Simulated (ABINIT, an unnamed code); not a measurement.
An input for ABINIT 10.8.3.22 (patched build) (BN (P6_3/mmc)):

```
acell 3*1.0 Angstrom
rprim 
  2.498240000029 -0.000000000007 0.000000000000
  -1.249120000009 2.163539304779 0.000000000000
  0.000000000000 0.000000000000 6.635700000000
ntypat 2
znucl 5 7
natom 4
typat 1 1 2 2
xred 
  0.333333333333 0.666666666667 0.250000000000
  0.666666666667 0.333333333333 0.750000000000
  0.333333333333 0.666666666667 0.750000000000
  0.666666666667 0.333333333333 0.250000000000
pp_dirpath "pseudos"
pseudos "B.upf, N.upf"
ecut 36
ngkpt 3 3 2
nshiftk 1
shiftk 0 0 0
kptopt 1
chksymbreak 0
iscf -2
irdden 1
istwfk *1
nband 72
nbdbuf 6
tolwfr 1e-09
nstep 60
prtvol 0
indata_prefix "in"
outdata_prefix "out"
tmpdata_prefix "tmp"
```

The database entry behind the starting cell differs from later determinations by our own check (about 0.3 % short, minor phase), so it need not match the best structure at ambient conditions.

```sh
abinit run.abi > log
```

Estimate wall time and host memory on 1 MPI rank of Arm Neoverse V2, shared host.

It took 18 s; on shared hardware allow 8.9 s to 36 s. Peak host memory was 0.07 GiB.

[Paths, hosts, dates, memory and timing lines, banners, echoed tables and standing remarks are left out of the program output.]

[Logs are printed without paths, hosts, clocks, repeated set-up lines and the standing remarks that a program may print on its own settings, such as how far it seeks lower states.]

[Runs of the session that timed out or met a known fault of the program may be left out.]

[Hosts, paths, dates, database ids (printed as entryN), source tags and the programs' standing remarks are cut or masked in the printed files.]

[G0W0 gaps are taken among the corrected bands and points alone; a level outside them can change the order at an edge.]

[Where the unnamed code stands beside ABINIT at settings called matched, ABINIT's density can come from a denser mesh and the files from another edition; pairs whose starting gaps differed by over 0.03 eV were left out, so agreement reads better than it is.]
